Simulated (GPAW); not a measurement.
O on a Li site (antisite) in Li2O has these O sites:
A. atom 7: 1 Li at 1.83 Å, 3 Li at 1.96 Å and 3 Li at 2.00 Å (7-fold; 2.2 Å from the defect atom), then 1 O at 2.17 Å and 3 O at 2.98 Å
B. atom 1: 4 Li at 1.98 Å, 1 Li at 2.02 Å and 3 Li at 2.07 Å (distorted cubic; 3.8 Å from the defect atom), then 3 O at 3.23 Å and 6 O at 3.26 Å

Their O K edges were computed (GPAW, PBE, excited-electron core hole (neutral cell), 24-atom cell with 6.5 Å between holes, 3×3×3 k points, dipole transitions, Gaussian full width 0.9 eV up to 4 eV, rising linearly to 3.5 eV at 25 eV) and are given in random order.

On one photon-energy scale, from the lowest onset; each scaled to a mean of 1 over its first 20 eV.

| E (eV) | spectrum 1 | spectrum 2 |
| --- | --- | --- |
| -2.0 | 0.00 | 0.00 |
| -1.0 | 0.00 | 0.00 |
| 0.0 | 0.36 | 0.00 |
| 1.0 | 0.28 | 0.00 |
| 2.0 | 0.04 | 0.01 |
| 3.0 | 0.00 | 0.00 |
| 4.0 | 0.03 | 0.14 |
| 5.0 | 0.78 | 1.39 |
| 6.0 | 1.42 | 2.91 |
| 7.0 | 1.54 | 2.01 |
| 8.0 | 0.48 | 0.26 |
| 9.0 | 0.67 | 0.63 |
| 10.0 | 1.72 | 2.04 |
| 11.0 | 3.14 | 3.31 |
| 12.0 | 3.22 | 2.23 |
| 13.0 | 2.01 | 0.95 |
| 14.0 | 1.03 | 0.48 |
| 15.0 | 0.63 | 0.32 |
| 16.0 | 0.49 | 0.31 |
| 17.0 | 0.54 | 0.39 |
| 18.0 | 0.61 | 0.44 |
| 19.0 | 0.68 | 0.49 |
| 20.0 | 0.84 | 0.65 |
| 21.0 | 1.10 | 0.89 |
| 22.0 | 1.27 | 1.05 |
| 23.0 | 1.25 | 1.13 |
| 24.0 | 1.19 | 1.21 |
| 25.0 | 1.20 | 1.20 |
| 26.0 | 1.16 | 0.99 |
| 27.0 | 1.03 | 0.74 |

Q: Which spectrum belongs to which site?

Spectrum 1 is A (onset at +0.00 eV, maxima 0.3 eV (0.50), 6.8 eV (1.59), 11.5 eV (3.42) and 22.3 eV (1.28) above its own zero). Spectrum 2 is B (onset at +1.46 eV, maxima 4.9 eV (3.03), 9.6 eV (3.32) and 23.0 eV (1.23) above its own zero).

Wall times of the underlying runs (GPAW, PBE, spin-polarised, Li5O3, 24 atoms, k-mesh 3×3×3, cutoff 450 eV), all on 4 MPI ranks of AMD EPYC 9R45 (Zen 5), shared host:

| run | spectrum's k-mesh | empty bands | core hole | runs | wall time |
| --- | --- | --- | --- | --- | --- |
| SCF | – | – | – | 1 | 31 s |
| core-level spectrum | 3×3×3 | 93 | XCH | 2 | 37 to 56 s each |

[Hosts, paths, dates, database ids (printed as entryN), source tags and the programs' standing remarks are cut or masked in the printed files.]

[Lists of maxima count a maximum above −3 eV only where it reaches 4 % of the highest in the window and stands out from its surroundings by 2 % of it (1.5 % where it reaches 55 %); shoulders and weaker maxima are passed over, and of the rest the first, up to two pre-edge ones and the few strongest are named.]
